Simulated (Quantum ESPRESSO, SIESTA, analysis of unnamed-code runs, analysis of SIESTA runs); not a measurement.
# V_Cu (site 2) in Cu2O (Pn-3m): how far do the levels depend on the basis and the k-points? (SIESTA), part 4 of 4

Question: at which Fermi levels does V_Cu (site 2) in Cu2O (Pn-3m) change its charge, and how much of the answer depends on the basis and the k-points? The model is a cell of 72 host atoms with 1 Cu taken out.

SIESTA 5.4.2; SIESTA numerical-orbital DFT, PBEsol, DZP basis, PseudoDojo 0.4.1 potentials converted to PSML; charged supercells in a uniform background, point-charge correction with alignment at far sites.

So far, formation energy of the host (eV/atom): step 4 (corrections and levels) -0.345.

In doubt: a PseudoDojo file used here is known to give poor structures and forces, which bears on pressures, cells, forces and phonons.

## Step 6: SIESTA, PBEsol, DZP, energy shift 0.02 Ry, with orbitals at the vacancy, k = ¼

Level of this step: SIESTA numerical-orbital DFT, PBEsol, DZP basis, PseudoDojo 0.4.1 potentials converted to PSML; single point of a defect supercell at fixed charge in a uniform background (SIESTA).

The orbitals' energy shift goes from 0.005 to 0.02 Ry on the same structures. A larger shift confines the orbitals more: the run is cheaper, and the tails that carry anions and vacancy electrons are cut.

File defect.fdf:

```
SystemName                      Cu47O24
SystemLabel                     defect
NumberOfSpecies                 3
NumberOfAtoms                   72
%block ChemicalSpeciesLabel
  1   29 Cu
  2    8 O
  3  -29 Cu_ghost
%endblock ChemicalSpeciesLabel
LatticeConstant                 1.0 Ang
%block LatticeVectors
     8.487276000     4.243638000     0.000000000
    -8.487276000     8.487276000     0.000000000
     0.000000000     0.000000000     8.487276000
%endblock LatticeVectors
AtomicCoordinatesFormat         Fractional
%block AtomicCoordinatesAndAtomicSpecies
     0.164934191     0.041477265     0.124478690  1
     0.511460842     0.380268573     0.135547966  1
     0.834416916     0.208960998     0.125591297  1
[... 6 atom lines left out ...]
     0.001556840     0.376267171     0.374283575  1
[... 8 atom lines left out ...]
     0.168752613     0.042639122     0.626263951  1
[... 26 atom lines left out ...]
     0.000056948     0.874366326     0.375329729  1
[... 12 atom lines left out ...]
     0.833669444     0.958255118     0.623998560  1
[... 9 atom lines left out ...]
    -0.009629395     0.747354825     0.746264408  2
[... 2 atom lines left out ...]
     0.666666667     0.541666608     0.374999941  3
%endblock AtomicCoordinatesAndAtomicSpecies
%block kgrid.MonkhorstPack
    1   0   0  0.25
    0   1   0  0.25
    0   0   1  0.25
%endblock kgrid.MonkhorstPack
XC.Functional                   GGA
XC.Authors                      PBEsol
PAO.BasisSize                   DZP
PAO.EnergyShift                 0.02 Ry
Mesh.Cutoff                     300 Ry
NetCharge                       -1.0
OccupationFunction              FD
ElectronicTemperature           0.01 eV
MaxSCFIterations                150
SCF.MustConverge                true
SCF.Mixer.Method                Pulay
SCF.Mixer.Weight                0.2
SCF.Mixer.History               10
SCF.DM.Tolerance                1.0e-4
SCF.H.Tolerance                 1.0e-3 eV
WriteForces                     true
Charge.Mulliken                 end
SaveRho                         true
SaveElectrostaticPotential      true
Charge.Hirshfeld                end
Charge.Voronoi                  end
```

Run with:

```
$ OMP_NUM_THREADS=1 siesta defect.fdf > defect.out
```

What it wrote:

```text
Version         : 5.4.2

                           ***********************
                           *  WELCOME TO SIESTA  *
                           ***********************

[...]
reinit: Reading from file defect.fdf

reinit: -----------------------------------------------------------------------
reinit: System Name: Cu47O24
reinit: -----------------------------------------------------------------------
reinit: System Label: defect
reinit: -----------------------------------------------------------------------

initatom: Reading input for the pseudopotentials and atomic orbitals ----------
Species number:   1 Atomic number:   29 Label: Cu
Species number:   2 Atomic number:    8 Label: O
Species number:   3 Atomic number:  -29 Label: Cu_ghost (floating PAOs)

[... pseudopotential checks and orbital generation ...]

prinput: Basis input

PAO.BasisType split

%block ChemicalSpeciesLabel
    1   29 Cu                      # Species index, atomic number, species label
    2    8 O                       # Species index, atomic number, species label
    3  -29 Cu_ghost                # Species index, atomic number, species label
%endblock ChemicalSpeciesLabel

%block PAO.Basis                 # Define Basis set
# WARNING: This information might be incomplete!
Cu                    5                    # Species label, number of l-shells
 n=3   0   1                         # n, l, Nzeta
   2.026
   1.000
 n=4   0   2                         # n, l, Nzeta
   5.692      4.240
   1.000      1.000
 n=3   1   1                         # n, l, Nzeta
   2.231
[...]
3.582      2.308
[...]
O                     2                    # Species label, number of l-shells
[...]
(Free)E + p*V (eV/cell)  -253015.4554
Target enthalpy (eV/cell)  -252910.6699
[...]
siesta: Final energy (eV):
siesta:  Band Struct. =  -34104.144507
siesta:       Kinetic =  118870.307153
siesta:       Hartree =   90370.465224
siesta:         Exch. =  -30451.101716
siesta:         Corr. =   -1811.021150
siesta:   Exch.-corr. =  -32262.122867
siesta:  Ion-electron = -299975.709919
siesta:       Ion-ion = -129913.609499
siesta:         Total = -252910.669907
siesta:         Fermi =      -0.839374
[...]
siesta: Atomic forces (eV/Ang):
siesta:      1    0.022980    0.007434   -0.026771
siesta:      2    0.100596   -0.005984   -0.011024
siesta:      3   -0.028587   -0.017417   -0.013827
[...]
siesta:     71   -0.011054    0.004437   -0.002776
siesta:     72   -0.001706   -0.002580    0.002761
siesta: ----------------------------------------
siesta:    Tot    0.052274   -0.094809    0.141321
[...]
siesta: Stress tensor (static) (eV/Ang**3):
siesta:     0.114300    0.001515    0.000879
siesta:     0.001515    0.114866    0.000511
siesta:     0.000879    0.000511    0.113622
[...]
siesta: Cell volume =        917.056799 Ang**3
[...]
siesta: Pressure (static):
siesta:                Solid            Molecule  Units
siesta:          -0.00124448         -0.00125689  Ry/Bohr**3
siesta:          -0.11426286         -0.11540190  eV/Ang**3
siesta:        -183.06927963       -184.89422360  kBar
[...]
mulliken: Qtot =     1038.000

Mulliken Atomic Populations:
Atom #   charge [q] valence [e]  Species
     1     0.128020   18.871980  Cu
     2     0.113566   18.886434  Cu
     3     0.142416   18.857584  Cu
[...]
13    -0.285771    6.285771  O
    14    -0.275308    6.275308  O
    15    -0.298560    6.298560  O
[...]
64     0.125127   18.874873  Cu
    65     0.134614   18.865386  Cu
[...]
70    -0.277841    6.277841  O
    71    -0.298627    6.298627  O
    72    18.500583    0.499417  Cu_ghost
 Total    18.000000

[...]
Job completed
```

On the kept structures the largest force at this level is 0.31 eV/Å, so they are not at rest here, and a relaxation would lower the states by unlike amounts.

At charge +1 (moment 2 μB) filled and empty levels, counted over both spins and all k-points, touch or overlap: the last carrier shares a level or a band, or the held moment keeps an electron of one spin above an empty level of the other.

The kept cell is not at rest at this level: the host stands at -18 GPa, against -0.2 GPa at the first level, which bears on gap and formation energies.

By state, in eV; the first energy still holds the atoms taken out or put in:

| charge | moment (μB) | energy over the host, electrons at the valence top | point-charge term | potential shift at far sites | its spread | correction |
| --- | --- | --- | --- | --- | --- | --- |
| −1 | 0 | 5153.00 | 0.171 | 0.002 | 0.082 | 0.169 |
| 0 | 1 | 5153.22 | 0.000 | - | - | 0.000 |
| +1 | 0 | 5153.50 | 0.171 | -0.126 | 0.097 | 0.045 |
| +1 | 2 | 5153.57 | 0.171 | -0.118 | 0.097 | 0.052 |

Against the first level the gap goes from 0.46 to 0.44 eV, and the level that moves most, (0/−1), from -0.04 to -0.06 eV.

## Step 7: Side by side

Gap and levels in eV, each above its own valence top:

| level of method | gap | (+1/0) | (0/−1) | runs |
| --- | --- | --- | --- | --- |
| SIESTA, PBEsol, DZP, energy shift 0.005 Ry, with orbitals at the vacancy, k = ¼ | 0.46 | -0.33 | -0.04 | relaxations |
| SIESTA, PBEsol, DZP, energy shift 0.005 Ry, with orbitals at the vacancy, 2×2×2 | 0.46 | -0.30 | -0.04 | single points |
| SIESTA, PBEsol, DZP, energy shift 0.02 Ry, with orbitals at the vacancy, k = ¼ | 0.44 | -0.32 | -0.06 | single points |

Values below zero or above the gap of their row lie outside the gap.

Formation energies in eV with the Fermi level at the valence top and the elements as references, each run at its own level:

| level of method | +1 | 0 | −1 |
| --- | --- | --- | --- |
| SIESTA, PBEsol, DZP, energy shift 0.005 Ry, with orbitals at the vacancy, k = ¼ | 0.63 | 0.29 | 0.25 |
| SIESTA, PBEsol, DZP, energy shift 0.005 Ry, with orbitals at the vacancy, 2×2×2 | 0.57 | 0.27 | 0.23 |
| SIESTA, PBEsol, DZP, energy shift 0.02 Ry, with orbitals at the vacancy, k = ¼ | 0.26 | -0.06 | -0.12 |

## Step 8: Outcome

```
gap of the host (SIESTA, PBEsol)                                                                   : 0.46 eV
level (0/minus 1), SIESTA, PBEsol, DZP, energy shift 0.005 Ry, with orbitals at the vacancy, k = ¼ : -0.04 eV above the valence top, near a band edge before or after the correction
level (0/minus 1), SIESTA, PBEsol, DZP, energy shift 0.005 Ry, with orbitals at the vacancy, 2×2×2 : -0.04 eV above the valence top, near a band edge before or after the correction
```

In words: At the level trusted most (SIESTA, PBEsol, DZP, energy shift 0.005 Ry, with orbitals at the vacancy, 2×2×2) no transition falls inside the gap of 0.46 eV: charge −1 is lowest across it. (+1/0) and (0/−1) reach a band edge before or after the correction; the carrier may then sit in a band, where the point-charge correction doesn't apply and the value depends on how these k-points fill the band, which is not corrected here. Only the charges −1, 0 and +1 were placed; others may be stable too. Limits: the images are only 8.5 Å apart; PBEsol makes the gap too small and tends to spread out bound carriers; where a gas molecule sets a chemical potential or the host's formation energy, its binding is uncorrected.

[Logs are printed without paths, hosts, clocks, repeated set-up lines and the standing remarks that a program may print on its own settings, such as how far it seeks lower states.]

[Hosts, paths, dates, database ids (printed as entryN), source tags and the programs' standing remarks are cut or masked in the printed files.]

[For some hosts the program warned that the k-mesh of the response run may be too coarse for force constants and the static dielectric constant; such warnings are not shown here.]

[Charge tables in the logs are Mulliken or Hirshfeld populations, whose sizes and signs can differ; where basis functions stand at a vacancy, SIESTA counts their charge against the missing atom's valence.]

[In relaxation paths of CP2K, step 0 can be the structure after the first move, since the trajectory file begins there, and the last row can be the final structure solved once more.]

[This study's Quantum ESPRESSO runs used version 7.5.]
